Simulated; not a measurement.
## F_i (8-fold void) in KF (Fm-3m): charge-transition levels and formation energies

Charge states of F_i (8-fold void) in KF (Fm-3m), set against the band edges. Model: a cell of 54 host atoms with 1 F put in.

Main program and level: unnamed code; place-levels on PBEsol runs: charge-transition levels and formation energies with image-charge correction and potential alignment at the atomic sites; PAW set soft_1.

### Step 1. Set-up

The cell holds 55 atoms: 27 K and 28 F. Cell: a = 11.262 Å, b = 11.262 Å, c = 11.262 Å, α = 60.0°, β = 60.0°, γ = 60.0°. It derives from KF (space group Fm-3m). Nearest the centre at fractional (0.750, 0.750, 0.083): F55 at 0.00 Å, F54 at 2.30 Å, K49 at 2.30 Å, F32 at 2.30 Å, F44 at 2.30 Å, K13 at 2.30 Å, K37 at 2.30 Å, K51 at 2.30 Å.

The host's dielectric constants go in as inputs: 2.02 for the electrons alone, 6.21 with the ions, from a response run on this crystal (DFPT, PBEsol) at that run's own cell.

The cell's shortest repeat is 11.3 Å.

### Step 2. The runs of each charge state

Levels follow from differences of total energies between charge states, each relaxed by itself.

Random displacements of about 0.05 Å break the site symmetry at the start, so that the relaxation can reach a distorted minimum if there is one. Forces are taken at one point at (¼, ¼, ¼). The cell holds 1 electron more than the neutral one, with a uniform background that keeps it neutral on the whole.

The sampling was tested on the host first: at the k-points planned (1x1x1 shifted 0.25 0.25 0.25) its energy lies 0.000 eV an atom from the dense-mesh value, under the bound of 0.02 eV set for this test; that bounds the host's error, not the defect's.

One of the inputs; charge, spin and start change from state to state.

The input, qm1.relax/input.yaml:

```yaml
crystal:
  lattice:
    - [0.0, 7.9632402, 7.9632402]
    - [7.9632402, 0.0, 7.9632402]
    - [7.9632402, 7.9632402, 0.0]
  atoms:
    - { symbol: K, position: [0.0, 0.0, 0.0] }
    - { symbol: F, position: [0.16666667, 0.16666667, 0.16666667] }
[... 2 atom lines left out ...]
    - { symbol: K, position: [0.0, 0.0, 0.66666667] }
[... 1 atom line left out ...]
    - { symbol: K, position: [0.0, 0.33333333, 0.0] }
[... 4 atom lines left out ...]
    - { symbol: F, position: [0.16666667, 0.5, 0.83333333] }
    - { symbol: K, position: [0.0, 0.66666667, 0.0] }
[... 3 atom lines left out ...]
    - { symbol: K, position: [0.0, 0.66666667, 0.66666667] }
[... 1 atom line left out ...]
    - { symbol: K, position: [0.33333333, 0.0, 0.0] }
[... 4 atom lines left out ...]
    - { symbol: F, position: [0.5, 0.16666667, 0.83333333] }
[... 1 atom line left out ...]
    - { symbol: F, position: [0.5, 0.5, 0.16666667] }
[... 5 atom lines left out ...]
    - { symbol: F, position: [0.5, 0.83333333, 0.16666667] }
[... 3 atom lines left out ...]
    - { symbol: F, position: [0.5, 0.83333333, 0.83333333] }
    - { symbol: K, position: [0.66666667, 0.0, 0.0] }
[... 3 atom lines left out ...]
    - { symbol: K, position: [0.66666667, 0.0, 0.66666667] }
[... 2 atom lines left out ...]
    - { symbol: F, position: [0.83333333, 0.5, 0.16666667] }
    - { symbol: K, position: [0.66666667, 0.33333333, 0.33333333] }
[... 2 atom lines left out ...]
    - { symbol: F, position: [0.83333333, 0.5, 0.83333333] }
    - { symbol: K, position: [0.66666667, 0.66666667, 0.0] }
    - { symbol: F, position: [0.83333333, 0.83333333, 0.16666667] }
    - { symbol: K, position: [0.66666667, 0.66666667, 0.33333333] }
[... 2 atom lines left out ...]
    - { symbol: F, position: [0.83333333, 0.83333333, 0.83333333] }
    - { symbol: F, position: [0.75, 0.75, 0.083333] }
  host:
    repeats: [3, 3, 3]
    atoms:
      - { symbol: K, position: [0.0, 0.0, 0.0] }
      - { symbol: F, position: [0.5, 0.5, 0.5] }
total_charge: -1
basis:
  ecutwfc: 420
  xc_grid: 2
hamiltonian:
  xc: pbesol
  pseudopotentials: { kind: paw, paw: { folder: soft_1 }, xc_functional: pbe }
kpoints:
  mp_grid: { grid: [1, 1, 1], shift: [0.25, 0.25, 0.25] }
scf:
  occupations: { method: fixed }
  max_iter: 80
output:
  forces: true
  charged_corrections:
    epsilon: 2.02
    static_epsilon: 6.21
    defect_position: [0.75, 0.75, 0.083333]
relax:
  f_tol: 0.02
  max_steps: 80
  random_displacement: { amplitude: 0.05, seed: 998 }
checkpoint:
  write: "../qm1.relax.run"
  compress: false
  write_wavefunctions: true
  write_every: 100000
```

Command:

```console
$ dft run input.yaml --threads 4 --pin off --max-ram 7536MiB --backend cpu --events-out ev --progress --plain --runs-dir out
```

The relaxed structure is kept and the sampling changed to a 2×2×2 shifted mesh.

The run of this state that the levels use, under PBEsol:

The input, qm1.point/input.yaml:

```yaml
crystal:
  checkpoint: "../qm1.relax.run"
  host: checkpoint
total_charge: -1
basis:
  ecutwfc: 420
  xc_grid: 2
hamiltonian:
  xc: pbesol
  pseudopotentials: { kind: paw, paw: { folder: soft_1 }, xc_functional: pbe }
kpoints:
  mp_grid: { grid: [2, 2, 2], shift: [0.5, 0.5, 0.5] }
scf:
  occupations: { method: fermi_dirac, width: 0.01 }
  max_iter: 80
output:
  forces: true
  eigenvalues: true
  charged_corrections:
    epsilon: 2.02
    static_epsilon: 6.21
    defect_position: [0.75, 0.75, 0.083333]
  eigenstates: { localisation: true }
  populations: true
  band_densities: [{ bands: [v1, v1] }, { bands: [c1, c1] }]
  write_density: true
  write_potential: true
  volumetric_format: npy
  elf: true
checkpoint:
  read: "../qm1.relax.run"
  write: "../qm1.point.run"
  compress: false
  write_wavefunctions: false
  write_every: 100000
```

Relaxations under PBEsol at one point at (¼, ¼, ¼); times on 4 threads of Arm Neoverse V1, shared host:

```csv
charge,moment (μB),occupations,outcome,steps,largest displacement against the far atoms (Å),time
−1,0,fixed,converged,5,0.43,58 s
0,1,fixed,converged,10,1.13,5.7 min
+1,0,fixed,not converged,-,-,56 s
+1,0,fermi-dirac,converged,12,1.33,5.2 min
+1,2,fixed,converged,8,0.60,8.3 min
```

Single points under PBEsol at a 2×2×2 shifted mesh; times on 4 threads of Arm Neoverse V1, shared host:

```csv
charge,moment (μB),occupations,outcome,time
−1,0,fermi-dirac,converged,84 s
0,1,fermi-dirac,converged,2.9 min
+1,0,fermi-dirac,converged,88 s
+1,2,fermi-dirac,converged,4.2 min
```

Distances (Å) from F55 to the nearest atoms after relaxation with PBEsol:

```csv
charge,moment (μB),1.,2.,3.,4.,5.,6.
−1,0,K 2.33,K 2.33,K 2.33,K 2.33,F 2.72,F 2.72
0,1,F 2.03,F 2.33,K 2.35,K 2.35,K 2.74,K 3.14
+1,0,F 1.72,F 1.72,K 2.41,K 2.41,F 3.25,F 3.25
+1,2,F 2.13,F 2.17,K 2.38,K 2.38,K 2.65,K 2.68
```

### Step 3. Levels against the band edges, PBEsol

A charged cell interacts with its images and the background, and its potential has another zero than the host's. place-levels removes the first by a point-charge model, screened by the static dielectric constant since the ions have relaxed around the charge, and the second by comparing potentials at atoms far from the defect.

The host is a run of the defect-free crystal in the same cutoffs, grids and k-points, so that basis and sampling errors cancel in part in the differences. Its band edges come from a run of the primitive cell that searches the zone for them. Chemical potentials are energies per atom of F (F2 molecule), run with the same functional and cutoff.

The input, levels.point.yaml:

```yaml
host:
  run: host.point.run
  levels_from: { run: edges.point.run }
states: [qm1.point.run, q0_M1.point.run, qp1.point.run, qp1_M2.point.run]
geometry_from:
  qm1.point.run: qm1.relax.run
  q0_M1.point.run: q0_M1.relax.run
  qp1.point.run: qp1.relax_smeared.run
  qp1_M2.point.run: qp1_M2.relax.run
chemical_potentials:
  F:
    energy: -797.650638
    dataset: "<sha256 of the dataset>"
epsilon: 2.02
static_epsilon: 6.21
vertical:
  - { from: qm1.point.run, to: qm1.point_neutral.run }
  - { from: qp1.point.run, to: qp1.point_neutral.run }
  - { from: qp1_M2.point.run, to: qp1_M2.point_neutral.run }
```

Command:

```console
$ dft place-levels levels.point.yaml -- --threads 4 --pin off --max-ram 7536MiB
```

Numbers of over 12 decimals in the logs are rounded to 6 here.

What it wrote:

```text
[... repeated set-up lines and file paths are left out, and long positions are rounded to six places ...]
(+1/0) 0.210 eV beneath the valence edge, in the valence band
(0/-1) 1.359 eV above the valence edge, 4.786 eV under the conduction edge
formation energy of charge +1: +0.764 eV with the Fermi level at the valence edge
formation energy of charge 0: +0.554 eV with the Fermi level at the valence edge
formation energy of charge -1: +1.913 eV with the Fermi level at the valence edge
vertical -1 to 0: no energy, since no alignment is typed
  the change from vertical[0].from (qm1.point.run) to vertical[0].to (qm1.point_neutral.run): by its potential at epsilon 2.02 it stands at 0.800 0.800 0.131, with an rms radius of about 3.2 Å (1.8 1.8 1.8 Å across the planes of the cell's vectors); [...]
vertical +1 to 0: no energy, since no alignment is typed
  the change from vertical[1].from (qp1.point.run) to vertical[1].to (qp1.point_neutral.run): by its potential at epsilon 2.02 it stands at 0.669 0.667 0.166, with an rms radius of about 2.2 Å (1.5 1.5 0.4 Å across the planes of the cell's vectors); [...]
vertical +1 to 0: no energy, since no alignment is typed
  the change from vertical[2].from (qp1_M2.point.run) to vertical[2].to (qp1_M2.point_neutral.run): by its potential at epsilon 2.02 it stands at 0.823 0.826 0.118, with an rms radius of about 4.3 Å (2.5 2.5 2.6 Å across the planes of the cell's vectors); [...]
  edges by pbesol of host.levels_from (edges.point.run), its mesh sampled to repeats of 33.79 Å (the valence edge +0.026 eV and the conduction edge -0.203 eV from those of the host's own run), gap 6.145 eV; the host is sampled to repeats of 22.52 Å
  the defect's cells are sampled to repeats of 22.52 Å, like sampling
  charge +1: -63414.3504 eV with its correction of +0.416 eV, at epsilon 6.21, aligned at sites: +0.0827 eV, mean over 22 atomic sites at or beyond 5.63 Å from the defect at [0.7500, 0.7500, 0.0833], with +0.000000 for the charge's moments and without [...]
  charge 0: +0.000 eV for its dipole among its images, +0.000 omitted
  charge -1: -63410.2353 eV with its correction of +0.283 eV, at epsilon 6.21, aligned at sites: +0.0506 eV, mean over 22 atomic sites at or beyond 5.63 Å from the defect at [0.7500, 0.7500, 0.0833], with +0.000000 for the charge's moments and without [...]
  charge +1: states[3] (qp1_M2.point.run) stands 0.018 eV higher, with a moment of 2.00 μB against 0.00
  states[3] (qp1_M2.point.run): levels filled in part (TS 0.015 eV): its energy is of no whole electron's
  of states[2] (qp1.point.run): its displacements don't fall off away from the defect: farther atoms stand 0.049 Å off the host's places. [...]
  of states[1] (q0_M1.point.run): its displacements don't fall off away from the defect: farther atoms stand 0.04 Å off the host's places. [...]
  of states[0] (qm1.point.run): it parts from the run at its places by a charge that spreads by about 1.8 Å along one vector (1.6 Å or more is wide), by its potential at epsilon 2.02, taken for that of held ions (one typed too small widens it), where the cell [...]
  of states[3] (qp1_M2.point.run): it parts from the run at its places by a charge that spreads by about 2.6 Å along one vector (1.6 Å or more is wide), by its potential at epsilon 2.02, taken for that of held ions (one typed too small widens it), where the [...]
  of vertical[0].from (qm1.point.run): its displacements don't fall off away from the defect: farther atoms stand 0.032 Å off the host's places. [...]
  vertical[0].to (qm1.point_neutral.run): levels filled in part (TS 0.015 eV): its energy is of no whole electron's
  of vertical[0].to (qm1.point_neutral.run): its displacements don't fall off away from the defect: farther atoms stand 0.032 Å off the host's places. [...]
  of vertical[1].from (qp1.point.run): its displacements don't fall off away from the defect: farther atoms stand 0.049 Å off the host's places. [...]
  of vertical[1].to (qp1.point_neutral.run): its displacements don't fall off away from the defect: farther atoms stand 0.049 Å off the host's places. [...]
  vertical[2].from (qp1_M2.point.run): levels filled in part (TS 0.015 eV): its energy is of no whole electron's
  of vertical[2].from (qp1_M2.point.run): its displacements don't fall off away from the defect: farther atoms stand 0.021 Å off the host's places. [...]
  of vertical[2].to (qp1_M2.point_neutral.run): its displacements don't fall off away from the defect: farther atoms stand 0.021 Å off the host's places. [...]
```

Elapsed: 0.57 s, on 4 threads of Arm Neoverse V1, shared host.

Levels between the charges placed, in eV above the valence top:

```csv
,gap (eV),(+1/0),(0/−1)
PBEsol,6.15,-0.21,1.36
```

Corrections by state:

```csv
charge,moment (μB),image terms and alignment (eV),band filling (eV),ε used,"over the lowest of its charge, as the program ranks them, band filling apart (eV)"
+1,0.0,0.416,-,6.21,0.000
0,1.0,0.000,-,-,0.000
−1,0.0,0.283,-,6.21,0.000
+1,2.0,0.276,-,6.21,0.018
```

The charged structures listed were also run neutral, and place-levels reads from each pair, by the potential or the spins, how wide the charge is by which they differ; that can be the carrier of either run.

```csv
charge,rms radius (Å),spread where it is widest against the cell (Å),wide from (Å),reading
+1,2.2,1.51,1.59,narrow
−1,3.2,1.84,1.59,wide
```

The neutral runs of these pairs need not share the spin of the lowest neutral state, and very wide values only mean spread over the cell.

From the program's caveats on the states, each cut to its opening words:

- charge +1: its displacements don't fall off away from the defect: farther atoms stand 0.049 Å off the host's places
- charge 0 (1 μB): its displacements don't fall off away from the defect: farther atoms stand 0.04 Å off the host's places
- charge −1: it parts from the run at its places by a charge that spreads by about 1.8 Å along one vector (1.6 Å or more is wide), by its potential at epsilon 2.02, taken [...]
- charge −1: its displacements don't fall off away from the defect: farther atoms stand 0.032 Å off the host's places
- charge +1 (2 μB): it parts from the run at its places by a charge that spreads by about 2.6 Å along one vector (1.6 Å or more is wide), by its potential at epsilon 2.02, taken [...]
- charge +1 (2 μB): its displacements don't fall off away from the defect: farther atoms stand 0.021 Å off the host's places

The host's formation energy from the elements is -2.715 eV per atom; it sets how far the chemical potentials can move.

Limit set by the element alone; other compounds of these elements are not counted. Chemical potentials from the elements' reference states: F 0.00 eV, K -5.43 eV. Formation energy by charge state (F-rich; gap 6.15 eV):

```csv
charge,at valence top (eV),at conduction bottom (eV),correction included (eV)
+1,0.76,6.91,0.42
0,0.55,0.55,0.00
−1,1.91,-4.23,0.28
```

```
Fermi level (eV)  lowest formation energy (eV)
            0.00                          0.55
            0.56                          0.55
            1.12                          0.55
            1.67                          0.24
            2.23                         -0.32
            2.79                         -0.88
            3.35                         -1.44
            3.91                         -2.00
            4.47                         -2.56
            5.03                         -3.12
            5.59                         -3.67
            6.15                         -4.23
```

Limit set by the element alone; other compounds of these elements are not counted. Chemical potentials from the elements' reference states: K 0.00 eV, F -5.43 eV. Formation energy by charge state (K-rich; gap 6.15 eV):

```csv
charge,at valence top (eV),at conduction bottom (eV),correction included (eV)
+1,6.19,12.34,0.42
0,5.98,5.98,0.00
−1,7.34,1.20,0.28
```

Fermi level (eV), lowest formation energy (eV) and a bar from the least value:
```
     0.00       5.98 ##############################
     0.56       5.98 ##############################
     1.12       5.98 ##############################
     1.67       5.67 ############################
     2.23       5.11 #########################
     2.79       4.55 #####################
     3.35       3.99 #################
     3.91       3.43 ##############
     4.47       2.87 ##########
     5.03       2.31 #######
     5.59       1.76 ###
     6.15       1.20
```

### Step 4. What came out

```
gap of the host                                                          : 6.15 eV (PBEsol)
level (plus 1/0)                                                         : 0.21 eV below the valence top
level (0/minus 1)                                                        : 1.36 eV above the valence top
lowest of the charges placed, just above the valence top (0.02 eV)       : 0
lowest of the charges placed, just below the conduction bottom (0.02 eV) : −1
lowest formation energy at mid-gap of the charges run, F-rich            : -1.16 eV
lowest formation energy at mid-gap of the charges run, K-rich            : 4.27 eV
```

What this shows: Of the charges placed (−1, 0 and +1), the lowest changes at 1.36 eV (0/−1) above the valence top, in a gap of 6.15 eV. Charges below −1 were not placed, so these runs say nothing of levels that involve them. States placed: +1 at 0 μB and 2 μB; 0 at 1 μB; −1 at 0 μB. Other spin states or structures, where not listed, weren't placed. At charge 0 and +1 the atom put in ends up to 1.3 Å from its starting place, so the name tells the start alone and the levels can join different sites. Limits: PBEsol makes the gap too small and tends to spread out bound carriers; where a gas molecule sets a chemical potential or the host's formation energy, its binding is uncorrected.

[Logs are printed without paths, hosts, clocks, repeated set-up lines and the standing remarks that a program may print on its own settings, such as how far it seeks lower states.]

[Hosts, paths, dates, database ids (printed as entryN), source tags and the programs' standing remarks are cut or masked in the printed files.]

[Where a table of states has a column of steps, it counts the stored structures, which are thinned; the runs took as many ionic steps or more.]

[A defect's name tells the site on which it was built; relaxed atoms can leave that site.]

[For some hosts the program warned that the k-mesh of the response run may be too coarse for force constants and the static dielectric constant; such warnings are not shown here.]
